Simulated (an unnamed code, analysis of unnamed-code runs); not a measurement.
**O_i (8-fold void) in Al2O3 (R-3c): charge-transition levels and formation energies**

Wanted: the transition levels of a self-interstitial in Al2O3 (R-3c), from a cell of 80 host atoms with 1 O put in.

Calculated with the unnamed code; place-levels on PBE runs: charge-transition levels and formation energies with image-charge correction and potential alignment at the atomic sites; PAW set soft_1.

Experimental background.

For Al2O3, alpha (corundum) (high-purity reference sample), “Multi-petahertz electron interference in Cr:Al2O3 solid-state material” (2018, pmc:5906618) quotes earlier work: band gap (optical band gap of host from absorption) 8.7 eV [literature value quoted for a high-purity sample; optical absorption edge, temperature …].

## 1. The structure

The cell holds 81 atoms: 32 Al and 49 O. Cell: a = 10.361 Å, b = 10.361 Å, c = 10.361 Å, α = 55.3°, β = 55.3°, γ = 55.3°. It derives from Al2O3 (space group R-3c). Nearest the centre at fractional (0.495, 0.496, 0.009): O81 at 0.00 Å, Al63 at 1.94 Å, Al12 at 1.94 Å, O47 at 1.94 Å, O10 at 1.94 Å, O28 at 2.00 Å, O59 at 2.00 Å, O75 at 2.05 Å.

The host's dielectric constants go in as inputs: (3.29, 3.29, 3.26) for the electrons alone, (9.66, 9.66, 11.75) with the ions, from a response run on this crystal (DFPT, PBEsol) at that run's own cell.

The cell's shortest repeat is 9.6 Å.

## 2. The runs of each charge state

Levels follow from differences of total energies between charge states, each relaxed by itself.

Each atom starts 0.05 Å or so off its site in a random direction. Forces are taken at the zone centre alone. The cell holds 1 electron more than the neutral one, with a uniform background that keeps it neutral on the whole. The electron count is odd, so at least one spin is unpaired; this run locks the moment at 1 μB.

The sampling was tested on the host first: at the k-points planned (1x1x1 Gamma-centred) its energy lies 0.006 eV an atom from the dense-mesh value, under the bound of 0.02 eV set for this test; that bounds the host's error, not the defect's.

One state's input; the others differ in charge, spin, start and seed, and in occupations where the table says so.

Contents of qm1_M1.relax_smeared/input.yaml:

```yaml
crystal:
  lattice:
    - [4.80788353, 2.77583285, 8.7484142]
    - [-4.80788353, 2.77583285, 8.7484142]
    - [0.0, -5.5516657, 8.7484142]
  atoms:
    - { symbol: Al, position: [0.32394385, 0.32394385, 0.32394385] }
    - { symbol: Al, position: [0.42605615, 0.42605615, 0.42605615] }
[... 3 atom lines left out ...]
    - { symbol: O, position: [0.47192543, 0.125, 0.27807457] }
[... 3 atom lines left out ...]
    - { symbol: O, position: [0.27807457, 0.47192543, 0.125] }
[... 1 atom line left out ...]
    - { symbol: Al, position: [0.42605615, 0.42605615, 0.92605615] }
[... 11 atom lines left out ...]
    - { symbol: Al, position: [0.17605615, 0.67605615, 0.17605615] }
    - { symbol: O, position: [0.22192543, 0.52807457, 0.375] }
[... 2 atom lines left out ...]
    - { symbol: O, position: [0.375, 0.72192543, 0.02807457] }
[... 2 atom lines left out ...]
    - { symbol: Al, position: [0.32394385, 0.82394385, 0.82394385] }
[... 4 atom lines left out ...]
    - { symbol: O, position: [0.47192543, 0.625, 0.77807457] }
[... 2 atom lines left out ...]
    - { symbol: O, position: [0.125, 0.77807457, 0.97192543] }
[... 4 atom lines left out ...]
    - { symbol: Al, position: [0.67605615, 0.17605615, 0.17605615] }
[... 2 atom lines left out ...]
    - { symbol: O, position: [0.52807457, 0.375, 0.22192543] }
    - { symbol: O, position: [0.875, 0.22192543, 0.02807457] }
[... 2 atom lines left out ...]
    - { symbol: Al, position: [0.82394385, 0.32394385, 0.82394385] }
[... 7 atom lines left out ...]
    - { symbol: O, position: [0.625, 0.27807457, 0.97192543] }
[... 3 atom lines left out ...]
    - { symbol: Al, position: [0.57394385, 0.57394385, 0.07394385] }
[... 10 atom lines left out ...]
    - { symbol: Al, position: [0.67605615, 0.67605615, 0.67605615] }
    - { symbol: O, position: [0.72192543, 0.52807457, 0.875] }
[... 1 atom line left out ...]
    - { symbol: O, position: [0.52807457, 0.875, 0.72192543] }
[... 3 atom lines left out ...]
    - { symbol: O, position: [0.494839, 0.495925, 0.009237] }
  host:
    repeats: [2, 2, 2]
    atoms:
      - { symbol: Al, position: [0.64788771, 0.64788771, 0.64788771] }
      - { symbol: Al, position: [0.85211229, 0.85211229, 0.85211229] }
      # ... 8 more atoms of the perfect host
total_charge: -1
basis:
  ecutwfc: 420
  xc_grid: 2
hamiltonian:
  xc: pbe
  pseudopotentials: { kind: paw, paw: { folder: soft_1 } }
kpoints:
  mp_grid: { grid: [1, 1, 1] }
magnetization:
  spin_polarized: true
  initial_magnetization: 1
  spin_locking: { lock_magnetization: hard }
scf:
  occupations: { method: fermi_dirac, width: 0.01 }
  max_iter: 60
output:
  forces: true
  charged_corrections:
    epsilon: [3.29, 3.29, 3.26]
    static_epsilon: [9.66, 9.66, 11.75]
    defect_position: [0.494839, 0.495925, 0.009237]
relax:
  f_tol: 0.01
  max_steps: 80
  random_displacement: { amplitude: 0.05, seed: 7954 }
checkpoint:
  write: "../qm1_M1.relax_smeared.run"
  compress: false
  write_wavefunctions: true
  write_every: 100000
```

Run with:

```sh
dft run input.yaml --threads 4 --pin off --max-ram 7536MiB --backend cpu --events-out ev --progress --plain --runs-dir out
```

The run of this state that the levels use, under PBE:

Contents of qm1_M1.point/input.yaml:

```yaml
crystal:
  checkpoint: "../qm1_M1.relax_smeared.run"
  host: checkpoint
total_charge: -1
basis:
  ecutwfc: 420
  xc_grid: 2
hamiltonian:
  xc: pbe
  pseudopotentials: { kind: paw, paw: { folder: soft_1 } }
kpoints:
  mp_grid: { grid: [1, 1, 1] }
magnetization:
  spin_polarized: true
  initial_magnetization: 1
  spin_locking: { lock_magnetization: hard }
scf:
  occupations: { method: fermi_dirac, width: 0.01 }
  max_iter: 60
output:
  forces: true
  eigenvalues: true
  charged_corrections:
    epsilon: [3.29, 3.29, 3.26]
    static_epsilon: [9.66, 9.66, 11.75]
    defect_position: [0.494839, 0.495925, 0.009237]
  eigenstates: { localisation: true }
  populations: true
  efg: {}
checkpoint:
  read: "../qm1_M1.relax_smeared.run"
  write: "../qm1_M1.point.run"
  compress: false
  write_wavefunctions: false
  write_every: 100000
```

Relaxations under PBE at the zone centre alone; times on 4 threads of Arm Neoverse V1, shared host:

```
charge  moment (μB)  occupations    outcome  steps  largest displacement against the far atoms (Å)     time
    −1            1  fermi-dirac  converged     23                                            1.14  3.9 min
     0            0  fermi-dirac  converged     22                                            1.25    2 min
     0            2  fermi-dirac  converged      6                                            0.17     61 s
```

Single points under PBE at the zone centre alone; times on 4 threads of Arm Neoverse V1, shared host:

```
charge  moment (μB)  occupations    outcome  time
    −1            1  fermi-dirac  converged  18 s
     0            0  fermi-dirac  converged   6 s
     0            2  fermi-dirac  converged  19 s
```

Distances (Å) from O81 to the nearest atoms after relaxation with PBE:

```
charge  moment (μB)       1.       2.       3.       4.       5.      6.
    −1            1  Al 1.86  Al 1.87   O 1.90  Al 2.00   O 2.18  O 2.34
     0            0   O 1.47  Al 1.87  Al 1.94   O 2.25  Al 2.27  O 2.47
     0            2  Al 1.89  Al 1.89   O 2.16   O 2.16   O 2.16  O 2.16
```

## 3. place-levels, PBE

A charged cell interacts with its images and the background, and its potential has another zero than the host's. place-levels removes the first by a point-charge model, screened by the static dielectric constant since the ions have relaxed around the charge, and the second by comparing potentials at atoms far from the defect.

The host is a run of the defect-free crystal in the same cutoffs, grids and k-points, so that basis and sampling errors cancel in part in the differences. The host is run in a cell of 10 atoms on a matching mesh. Its band edges are searched through the zone by a band path, so the gap is smaller than, or equal to, that on the mesh. Chemical potentials are energies per atom of O (O2 molecule), run with the same functional and cutoff.

Contents of levels.point.yaml:

```yaml
host:
  run: host.point.run
states: [qm1_M1.point.run, q0.point.run, q0_M2.point.run]
geometry_from:
  qm1_M1.point.run: qm1_M1.relax_smeared.run
  q0.point.run: q0.relax_smeared.run
  q0_M2.point.run: q0_M2.relax_smeared.run
  host.point.run: host.relax.run
chemical_potentials:
  O:
    energy: -564.975157
    dataset: <sha256 of the dataset>
epsilon: [3.29, 3.29, 3.26]
static_epsilon: [9.66, 9.66, 11.75]
vertical:
  - { from: qm1_M1.point.run, to: qm1_M1.point_neutral.run }
```

Run with:

```sh
dft place-levels levels.point.yaml -- --threads 4 --pin off --max-ram 7536MiB
```

Numbers of over 12 decimals in the logs are rounded to 6 here.

Output:

```text
[... repeated set-up lines and file paths are left out, and long positions are rounded to six places ...]
(0/-1) 3.495 eV above the valence edge, 2.356 eV under the conduction edge
formation energy of charge 0: +3.739 eV with the Fermi level at the valence edge
formation energy of charge -1: +7.234 eV with the Fermi level at the valence edge
vertical -1 to 0: no energy, since no alignment is typed
  the change from vertical[0].from (qm1_M1.point.run) to vertical[0].to (qm1_M1.point_neutral.run): by its potential at epsilon [3.29, 3.29, 3.26] it stands at 0.624 0.308 0.945, with an rms radius of about 1.8 Å (0.7 1.2 1.2 Å across the planes of the cell's [...]
  edges by pbe, gap 5.851 eV; the host is sampled to repeats of 9.62 Å
  the defect's cells are sampled to repeats of 9.62 Å, like sampling
  charge 0: +0.000 eV for its dipole among its images, +0.052 omitted
  charge -1: -45107.2098 eV with its correction of +0.200 eV, at epsilon [9.66, 9.66, 11.75], aligned at sites: +0.1801 eV, mean over 28 atomic sites at or beyond 4.81 Å from the defect at [0.4948, 0.4959, 0.0092], with +0.002548 for the charge's moments and [...]
  charge 0: states[2] (q0_M2.point.run) stands 1.702 eV higher, with a moment of 2.00 μB against 0.00
  of states[1] (q0.point.run): its only k-point is the zone centre, where a defect's energies can be off by tenths of an eV or more: see "From the zone centre to a mesh" in the quickstart; [...]
  of states[0] (qm1_M1.point.run): its only k-point is the zone centre, where a defect's energies can be off by tenths of an eV or more: see "From the zone centre to a mesh" in the quickstart; [...]
  of states[2] (q0_M2.point.run): its only k-point is the zone centre, where a defect's energies can be off by tenths of an eV or more: see "From the zone centre to a mesh" in the quickstart; [...]
  of vertical[0].from (qm1_M1.point.run): its only k-point is the zone centre, where a defect's energies can be off by tenths of an eV or more: see "From the zone centre to a mesh" in the quickstart; [...]
  of vertical[0].to (qm1_M1.point_neutral.run): its only k-point is the zone centre, where a defect's energies can be off by tenths of an eV or more: see "From the zone centre to a mesh" in the quickstart; [...]
```

Wall time 0.3 s (4 threads of Arm Neoverse V1, shared host).

Levels between the charges placed, in eV above the valence top:

```
     gap (eV)  (0/−1)
PBE      5.85    3.49
```

Corrections by state:

```
charge  moment (μB)  image terms and alignment (eV)  band filling (eV)                                ε used  over the lowest of its charge, as the program ranks them, band filling apart (eV)
     0          0.0                           0.000                  -                                     -                                                                              0.000
    −1          1.0                           0.200                  -  principal values (9.66, 9.66, 11.75)                                                                              0.000
     0          2.0                           0.000                  -                                     -                                                                              1.702
```

The charged structures listed were also run neutral, and place-levels reads from each pair, by the potential or the spins, how wide the charge is by which they differ; that can be the carrier of either run.

```
charge  rms radius (Å)  spread where it is widest against the cell (Å)  wide from (Å)  reading
    −1             1.8                                            1.19           1.37   narrow
```

The neutral runs of these pairs need not share the spin of the lowest neutral state, and very wide values only mean spread over the cell.

From the program's caveats on the states, each cut to its opening words:

- charge 0, −1 (1 μB), 0 (2 μB): its only k-point is the zone centre, where a defect's energies can be off by tenths of an eV or more
- charge 0: the far atoms show a dipole or second moment of the defect's charge, for which the correction takes or leaves out 0.052 eV: further moments aren't read, and [...]
- charge 0: its displacements don't fall off away from the defect: farther atoms stand 0.014 Å off the host's places
- charge −1 (1 μB): the far atoms show a dipole or second moment of the defect's charge, for which the correction takes or leaves out 0.151 eV: further moments aren't read, and [...]
- charge −1 (1 μB): its displacements don't fall off away from the defect: farther atoms stand 0.023 Å off the host's places
- charge −1 (1 μB), 0 (2 μB): flagged: stability check not made
- charge 0 (2 μB): its displacements don't fall off away from the defect: farther atoms stand 0.013 Å off the host's places

The host's formation energy from the elements is -2.977 eV per atom; it sets how far the chemical potentials can move.

Limit set by the element alone; other compounds of these elements are not counted. Chemical potentials from the elements' reference states: Al 0.00 eV, O -4.96 eV. Formation energy by charge state (Al-rich; gap 5.85 eV):

```
charge  at valence top (eV)  at conduction bottom (eV)  correction included (eV)
     0                 8.70                       8.70                      0.00
    −1                12.20                       6.35                      0.20
```

```tsv
Fermi level (eV)	lowest formation energy (eV)
0.00	8.70
0.53	8.70
1.06	8.70
1.59	8.70
2.13	8.70
2.66	8.70
3.19	8.70
3.72	8.47
4.26	7.94
4.79	7.41
5.32	6.88
5.85	6.35
```

Limit set by the element alone; other compounds of these elements are not counted. Chemical potentials from the elements' reference states: O 0.00 eV, Al -7.44 eV. Formation energies (O-rich), with the Fermi level at the valence top and at the conduction bottom (gap 5.85 eV):

```
charge  at valence top (eV)  at conduction bottom (eV)  correction included (eV)
     0                 3.74                       3.74                      0.00
    −1                 7.23                       1.38                      0.20
```

(Fermi level (eV), lowest formation energy (eV)): (0.00, 3.74), (0.53, 3.74), (1.06, 3.74), (1.59, 3.74), (2.13, 3.74), (2.66, 3.74), (3.19, 3.74), (3.72, 3.51), (4.26, 2.98), (4.79, 2.45), (5.32, 1.91), (5.85, 1.38)

## 4. Results

```yaml
gap_of_the_host: 5.85 eV (PBE)
level_0_minus_1: 3.49 eV above the valence top
lowest_of_the_charges_placed_just_above_the_valence_top_0p02_ev: 0
lowest_of_the_charges_placed_just_below_the_conduction_bottom_0p02_ev: −1
lowest_formation_energy_at_mid_gap_of_the_charges_run_al_rich: 8.70 eV
lowest_formation_energy_at_mid_gap_of_the_charges_run_o_rich: 3.74 eV
```

Of the charges placed (−1 and 0), the lowest changes at 3.49 eV (0/−1) above the valence top, in a gap of 5.85 eV. Charges above 0 and below −1 were not placed, so these runs say nothing of levels that involve them. States placed: 0 at 0 μB and 2 μB; −1 at 1 μB. Other spin states or structures, where not listed, weren't placed. At charge −1 and 0 the atom put in ends up to 1.2 Å from its starting place, so the name tells the start alone and the levels can join different sites. What this leaves open: sampling at the zone centre alone can move energies of charged and open-shell states by tenths of an eV or more in cells of this size; PBE makes the gap too small and tends to spread out bound carriers; where a gas molecule sets a chemical potential or the host's formation energy, its binding is uncorrected.

Calculation against experiment:

| quantity | measured | PBE |
| --- | --- | --- |
| band gap (least gap of the host; the measured gap is an optical one, which needn't be the least gap) (eV) | 8.7 | 5.85 (-2.85 eV) |

Measured values from pmc:5906618 (2018).

Verdict: The band gap is off by -2.85 eV: a clear miss. Local and semilocal functionals usually give gaps below the measured ones. An optical gap can lie under the band gap by the exciton's binding. Zero-point and thermal motion shift the measured gap.

[Logs are printed without paths, hosts, clocks, repeated set-up lines and the standing remarks that a program may print on its own settings, such as how far it seeks lower states.]

[Hosts, paths, dates, database ids (printed as entryN), source tags and the programs' standing remarks are cut or masked in the printed files.]

[Where a table of states has a column of steps, it counts the stored structures, which are thinned; the runs took as many ionic steps or more.]

[A defect's name tells the site on which it was built; relaxed atoms can leave that site.]

[For some hosts the program warned that the k-mesh of the response run may be too coarse for force constants and the static dielectric constant; such warnings are not shown here.]
